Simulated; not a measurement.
# SrCl2 (Fm-3m): Bi_Cl, q = 0, part 2 of 2

Aim: the structure, spin and electronic states of Bi_Cl in SrCl2 (Fm-3m) with charge 0. The model is a cell of 48 host atoms with 1 Cl taken out and 1 Bi put in.

Plane-wave PAW DFT, PBE; relaxation and single points of a defect supercell.

So far: The starting structure; Relaxation, PBE.

## Step 3: Levels and charges at this geometry

Level of this step: plane-wave PAW DFT, PBE; single point of a neutral defect supercell on the structure relaxed with PBE.

This run also reports how far each state near the gap is spread, and the spin density at the nuclei.

q0_M2.point/input.yaml

```yaml
crystal:
  checkpoint: "../q0_M2.relax.run"
  host: checkpoint
basis:
  ecutwfc: 420
  xc_grid: 2
hamiltonian:
  xc: pbe
kpoints:
  mp_grid: { grid: [1, 1, 1] }
magnetization:
  spin_polarized: true
  initial_magnetization: 2
  spin_locking: { lock_magnetization: hard }
scf:
  occupations: { method: fermi_dirac, width: 0.01 }
  max_iter: 100
output:
  forces: true
  eigenvalues: true
  charged_corrections:
    epsilon: 2.88
    static_epsilon: 8.52
    defect_position: [0.5, 0.5, 0.25]
  eigenstates: { localisation: true }
  populations: true
  efg: {}
  band_densities: [{ bands: [v1, v1] }, { bands: [c1, c1] }]
  write_density: true
  write_potential: true
  volumetric_format: npy
  elf: true
checkpoint:
  read: "../q0_M2.relax.run"
  write: "../q0_M2.point.run"
  compress: false
  write_wavefunctions: false
  write_every: 100000
```

Run with:

```console
> dft run input.yaml --threads 4 --pin off --max-ram 6594MiB --backend cpu --events-out ev --progress --plain --runs-dir out
```

Numbers of over 12 decimals in the logs are rounded to 6 here.

What it wrote:

```text
[...]
crystal.checkpoint: the structure is that of <dir>, a `relax` run, at its step 8: its result, under pbe at a charge of 0 e; 48 atoms read, 0 with a starting moment; crystal.structure_sha256 for this input is
Sr, Bi: output.efg is read without spin–orbit coupling, which moves field gradients at and beside such atoms by some per cent and up to a factor of two; PAW files take it under magnetization.noncollinear and magnetization.spin_orbit
[...]
Crystal: 48 atoms, lattice volume = 1394.925 Å³
Basis set: ecut = 420 eV, 27211 PW (Γ), exchange–correlation on 180×180×180 points (8 copies of the dense FFT grid, shifted against one another)
Bands: 245, of which v1, the nominal top of the filled ones, is band 196 counted from 1 (195 counted from 0)
Symmetry: 1 space group operations
[...]
k-points: 1
[...]
Starting moments: Σ|m| = 2 μB on 48 of 48 sites; this step starts from the density that it was given
[...]
SCF iter   2: F=-102682.678112 eV  HF=-102682.678112 eV  |F-HF|=1.57e-9  |Δ(HF+E_count)|=  9.60e-10  Δρ=2.43e-7 (↑8.47e-8 ↓2.43e-7)  dr2=2.02e-9  dr2_m=2.28e-10  M=2.000 μB ∫|m|=2.049 μB  ethr=1.00e-12  ⟨swp⟩=7.5  Hψ=2327  notcnv=0
SCF 1 converged in 2 iterations: F = -102682.678112 eV  dr2 = 2.02e-9
[...]
SCF converged after 2 iterations
Magnetization: 2.0000 μB (197.0000 up, 195.0000 down)
Absolute magnetization: 2.0621 μB (∫|ρ↑−ρ↓|, with the PAW one-centre terms)
[...]
Per-site moments (μB) at R_I (Å): [(0.000978508, 1.238980), (-2.2739360672587008e-5, 1.208086), (-3.01260109618543e-5, 1.209058), [... 45 left out ...]
Free energy (F): -102682.678112 eV
[...]
Internal energy: -102682.678112 eV  (E = F + TS)
E sigma→0 (E₀):  -102682.678112 eV
Fermi energy:    6.148280 (↑ 6.907276, ↓ 6.148280) eV
[...]
--- Forces (eV/Å), atoms counted from 1 ---
  atom   1  Sr    -0.00022268     0.00143794     0.00048798
  atom   2  Sr    -0.00383028    -0.00154902    -0.00139502
  [... 4 atoms left out ...]
  atom   7  Sr     0.00113438     0.00100043    -0.00041359
  [... 2 atoms left out ...]
  atom  10  Sr    -0.00042913     0.00106158     0.00128416
  atom  11  Sr    -0.00117153     0.00153903     0.00032149
  [... 4 atoms left out ...]
  atom  16  Sr     0.00062030    -0.00007251    -0.00190553
  [... 10 atoms left out ...]
  atom  27  Bi    -0.00055609    -0.00082872    -0.00467767
  [... 10 atoms left out ...]
  atom  38  Cl     0.00082550    -0.00011859    -0.00167399
  atom  39  Cl     0.00040675     0.00048819     0.00179539
  [... 2 atoms left out ...]
  atom  42  Cl     0.00260386    -0.00052907     0.00138329
  [... 1 atom left out ...]
  atom  44  Cl    -0.00356790     0.00049702     0.00089510
  [... 3 atoms left out ...]
  atom  48  Cl    -0.00066313    -0.00056733    -0.00173531
  max |Σ_I F_I| component: 3.11e-5 eV/Å
--- PAW observables at the nuclei: V_zz in 10²¹ V/m², potentials from the cell's mean, atoms counted from 1 ---
  [... 12 lines on atoms farther from the defect left out ...]
  atom   7  Sr V_zz =    -1.230426   η = 0.5778   by run symmetry: allowed
            electrostatic potential = -5505.324637 V   contact ρ = 401063.596367 e/Å³   contact ρ_s (e/Å³): all electrons +0.838328, valence +0.834596
  [... 4 lines on atoms farther from the defect left out ...]
  atom  10  Sr V_zz =    -1.187528   η = 0.6027   by run symmetry: allowed
[...]
atom  11  Sr V_zz =    -1.397011   η = 0.5261   by run symmetry: allowed
[...]
atom  16  Sr V_zz =    -1.428808   η = 0.5378   by run symmetry: allowed
[...]
atom  27  Bi V_zz =  -153.701248   η = 0.0005   by run symmetry: allowed
[...]
atom  38  Cl V_zz =    +1.380991   η = 0.3938   by run symmetry: allowed
[...]
atom  39  Cl V_zz =    -2.842979   η = 0.0196   by run symmetry: allowed
[...]
atom  42  Cl V_zz =    +1.381567   η = 0.3752   by run symmetry: allowed
[...]
atom  44  Cl V_zz =    +1.385246   η = 0.3650   by run symmetry: allowed
[...]
atom  48  Cl V_zz =    +1.394902   η = 0.3488   by run symmetry: allowed
[...]
--- Band table (eV) ---
[...]
--- Löwdin populations: 48 sites ---
  site symbol       q [e]    m [muB]
     0     Sr      8.3507     0.0005
     1     Sr      8.3512    -0.0001
  [... 4 atoms left out ...]
     6     Sr      8.3564     0.0125
  [... 2 atoms left out ...]
     9     Sr      8.3564     0.0126
    10     Sr      8.3566     0.0119
  [... 4 atoms left out ...]
    15     Sr      8.3565     0.0119
  [... 10 atoms left out ...]
    26     Bi     15.7650     1.6481
  [... 10 atoms left out ...]
    37     Cl      7.7019     0.0470
    38     Cl      7.7278     0.0016
  [... 2 atoms left out ...]
    41     Cl      7.7015     0.0476
  [... 1 atom left out ...]
    43     Cl      7.7013     0.0479
  [... 3 atoms left out ...]
    47     Cl      7.7008     0.0487
  spilling = 0.007964 (of n_electrons = 392.000000)
--- Band densities, each state counted as filled ---
  window                                       electrons  max residual (eV)  cut levels
  bands: [v1, v1]                    1.000000 + 1.000000             1.3e-5           0
  bands: [c1, c1]                    1.000000 + 1.000000             9.4e-6           0
```

It took 20 s on 4 threads of Arm Neoverse V2, shared host; peak memory 2.2 GiB; 73 s of CPU time.

States next to the filling edge at the first k-point, on the run's own zero (eigenstates.tsv). The participation number counts the atoms that a state is spread over, of 48; bands count from 0.

```csv
spin,band,energy (eV),occupation,participation,largest share on,share
down,189,2.814,1.00,18.9,Cl29,0.10
down,190,2.814,1.00,12.7,Cl47,0.12
down,191,2.963,1.00,29.8,Cl36,0.05
down,192,2.973,1.00,28.4,Cl39,0.05
down,193,2.973,1.00,28.3,Cl47,0.05
down,194,5.945,1.00,2.4,Bi27,0.63
down,195,6.358,0.00,2.5,Bi27,0.62
down,196,6.359,0.00,2.5,Bi27,0.62
down,197,8.321,0.00,47.2,Cl34,0.02
down,198,8.533,0.00,43.9,Sr6,0.03
down,199,8.540,0.00,42.9,Sr4,0.04
up,191,2.954,1.00,29.5,Cl36,0.05
up,192,2.966,1.00,28.1,Cl39,0.06
up,193,2.966,1.00,28.0,Cl47,0.06
up,194,5.284,1.00,2.5,Bi27,0.62
up,195,5.286,1.00,2.5,Bi27,0.62
up,196,5.503,1.00,2.4,Bi27,0.63
up,197,8.312,0.00,47.4,Cl34,0.02
up,198,8.489,0.00,43.7,Sr16,0.04
up,199,8.522,0.00,43.0,Sr10,0.04
up,200,8.522,0.00,43.0,Sr7,0.04
up,201,9.088,0.00,34.1,Sr11,0.06
```

Under PBE at the zone centre alone, the highest filled state is spin down, spread over 2 of 48 atoms, and the lowest empty one, 0.41 eV above it, is spin down, spread over 2 of 48 atoms.

Löwdin populations of the atoms near the centre, and their excess over far atoms of the same element, which can also hold differences between inequivalent host sites (the log counts sites from 0):

```csv
atom,distance from the centre (Å),electrons,excess
Bi27,0.01,15.765,-
Sr11,3.32,8.357,0.006
Sr10,3.32,8.356,0.005
Sr7,3.32,8.356,0.006
Sr16,3.32,8.357,0.006
Cl38,3.50,7.702,-0.027
Cl42,3.50,7.702,-0.027
Cl48,3.50,7.701,-0.028
```

The largest moments in the atoms' spheres: Bi27 0.87, Cl48 0.05, Cl44 0.05, Cl42 0.05, Cl38 0.05, Sr10 0.02 μB.

Isotropic hyperfine couplings from the contact spin densities (Fermi contact term with core polarisation, no dipolar part), the largest:

```csv
atom,isotope,distance from the centre (Å),contact spin density (e/Å³),A (MHz)
Bi27,209Bi,0.01,-14.1,-762.0
Cl48,35Cl,3.50,0.646,21.0
Cl44,35Cl,3.51,0.636,20.6
Cl42,35Cl,3.50,0.632,20.5
Cl38,35Cl,3.50,0.626,20.4
Sr10,87Sr,3.32,0.845,-12.2
Sr7,87Sr,3.32,0.838,-12.1
Sr11,87Sr,3.32,0.821,-11.8
Sr16,87Sr,3.32,0.819,-11.8
Cl39,35Cl,3.71,-0.0592,-1.9
```

Spin density in the ac plane at fractional y = 0.500, through the centre, with atoms of Sr and Cl and Bi within 0.45 Å of it.

Ten even steps from '0' (-0.01 e/Å³) to '9' (0.12 e/Å³), each cell a mean:
```
0000000000000000000000000000000000
0000000000000000110000000000000000
0000000000000001100000000000000000
0000000000000000000000000000000000
0000000000000000000000000000000000
0000000000000000000000000000000000
0000000000000000000000000000000000
0000000000000000000000000000000000
0000000000000000000000000000000000
0000000000000000000000000000000000
0000000000000000000000000000000000
0000000000000000000000000000000000
0000000000000000000000000000000000
0000000000000001111000000000000000
0000000000000112222100000000000000
0000000000001246752000000000000000
0000000000013589621011110000000000
0000011010124794232353210000000000
0000011010123431223873210000000000
0000000000011100269852100000000000
0000000000000002466421000000000000
0000000000000002333210000000000000
0000000000000001111000000000000000
0000000000000000000000000000000000
```
Columns run along a (12.2 Å), rows up along c (12.2 Å). Atoms in or near the plane, at fractional coordinates: Sr at (0.00, 0.50), Sr at (0.22, 0.24), Sr at (0.49, 0.97), Sr at (0.75, 0.75), Cl at (0.00, 0.75), Cl at (0.24, 0.49), Bi at (0.50, 0.25), Cl at (0.74, 0.99), Cl at (0.98, 0.25), Cl at (0.24, 0.99), Cl at (0.50, 0.73), Cl at (0.76, 0.51).

ELF in the ac plane at fractional y = 0.500, through the centre, with atoms of Sr and Cl and Bi within 0.45 Å of it. It is the smooth field of the valence electrons, not physical close to the nuclei.

Ten even steps from '0' (0.00) to '9' (0.87), each cell a mean:
```
0003799659971398238814997689841000
0001599999830499898304899998410000
3310157876300257641001477531000002
8874112321000001245531011355310147
9998400000000147999973038999821599
4898510000001589878982288338823997
7997300000003799659961498579516997
9862000000002699999830379873014899
3200000123200368886300012223311355
5652003678751013431000025899851012
9995038999985100000000479989983169
1794179857996200000002699648971595
6971499768984100000002699899832896
7410489999741000134311378987401688
1110157753100012467652123442000112
8863001233200145555676310000000247
9996116899721465433567630000014899
6995179548833654111456530000048985
8972398459625653113555310000169986
9830389985126765445552000000047999
5300134311113677665310000221013577
1000001356521244321100025787510111
0000158999973003678610389999851000
0001589868984049879932798579962000
```
Columns run along a (12.2 Å), rows up along c (12.2 Å). Atoms in or near the plane, at fractional coordinates: Sr at (0.00, 0.50), Sr at (0.22, 0.24), Sr at (0.49, 0.97), Sr at (0.75, 0.75), Cl at (0.00, 0.75), Cl at (0.24, 0.49), Bi at (0.50, 0.25), Cl at (0.74, 0.99), Cl at (0.98, 0.25), Cl at (0.24, 0.99), Cl at (0.50, 0.73), Cl at (0.76, 0.51).

Valence density in the ac plane at fractional y = 0.500, through the centre, with atoms of Sr and Cl and Bi within 0.45 Å of it. It is the smooth field of the valence electrons, not physical close to the nuclei.

Ten steps, logarithmic in the rise over the least value, from '0' (0.0 e/Å³) to '9' (7.0 e/Å³), each cell a mean:
```
0001256656532357777522466565310000
0001246665311357775312456653100000
1111223332100134442111233321100000
3432111100000012233211112343210112
6653200000000023555432135776521246
5663100000000136666642257777522466
6642100000001256556532367776423566
5421000000001246665311246653112455
2210000001111234432100122222211233
4432001233321111100000013455431123
7763123566542100000000135666642246
7763235656642000000001246556532477
7752246656531000000001256666422577
5321245665310000000011234443111356
2111123332100000112221112110000122
4332111233210012344432110000000123
6642124666421135788642100000001356
6653257777532347999742100000013565
6542367777422358998531000000014666
5321256664212346765310000000013555
2100123321111233332100000011112232
0000011233221112222100012333211100
0000013566532113455421235665421000
0000135666642136777532356566420000
```
Columns run along a (12.2 Å), rows up along c (12.2 Å). Atoms in or near the plane, at fractional coordinates: Sr at (0.00, 0.50), Sr at (0.22, 0.24), Sr at (0.49, 0.97), Sr at (0.75, 0.75), Cl at (0.00, 0.75), Cl at (0.24, 0.49), Bi at (0.50, 0.25), Cl at (0.74, 0.99), Cl at (0.98, 0.25), Cl at (0.24, 0.99), Cl at (0.50, 0.73), Cl at (0.76, 0.51).

From the caveats of place-levels on the PBE run of this state at the zone centre alone, each cut to its opening words:

- charge 0 (2 μB): its only k-point is the zone centre, where a defect's energies can be off by tenths of an eV or more
- charge 0 (2 μB): its alignment with the host at atomic sites is doubtful: the mean over the far sites moves by -0.1421 eV from their farther parts to their nearer, more than [...]
- charge 0 (2 μB): flagged: stability check not made

## Step 4: Outcome

```yaml
charge: 0
total_moment: 2.00 μB, locked in the input
energy_gained_in_the_first_finished_relaxation_of_this_state_as_set_up: 0.97 eV, from the randomly displaced start
largest_displacement_from_the_ideal_sites: 0.30 Å
neighbours_of_bi27: Sr 3.31, Sr 3.32, Sr 3.33, Sr 3.33, Cl 3.49, Cl 3.50, Cl 3.51, Cl 3.51 Å
move_of_bi27_off_its_site: 0.02 Å
highest_filled_state_at_the_first_k_point: spin down, spread over 2 of 48 atoms
lowest_empty_state_at_the_first_k_point: 0.41 eV above it, spin down, spread over 2 of 48 atoms
largest_contact_hyperfine_coupling: -762 MHz (209Bi, Bi27)
```

**Reading.** At charge 0 the cell relaxes by 0.97 eV from its start (a figure that depends in part on that start) in its first finished relaxation; after the last one (PBE) atoms stand up to 0.30 Å from the ideal sites; at the first k-point the highest filled state is spread over 2 of 48 atoms and the lowest empty one lies 0.41 eV above it. place-levels (PBE) holds charge 0 at 2 μB (lowest) and 0 μB (0.16 eV over the lowest), and puts (0/−1) at 3.54 eV above the valence top, with a gap of 5.24 eV. The energy fell by 0.971 eV from the randomly displaced start; against the sites as typed, Sr16 ends farthest off, by 0.30 Å, once the mean shift is taken out. What this leaves open: sampling at the zone centre alone can move energies of charged and open-shell states by tenths of an eV or more in cells of this size; PBE makes the gap too small and tends to spread out bound carriers; spin–orbit coupling, which can matter with heavy atoms, is left out.

[Logs are printed without paths, hosts, clocks, repeated set-up lines and the standing remarks that a program may print on its own settings, such as how far it seeks lower states.]

[Hosts, paths, dates, database ids (printed as entryN), source tags and the programs' standing remarks are cut or masked in the printed files.]

[A defect's name tells the site on which it was built; relaxed atoms can leave that site.]

[For some hosts the program warned that the k-mesh of the response run may be too coarse for force constants and the static dielectric constant; such warnings are not shown here.]
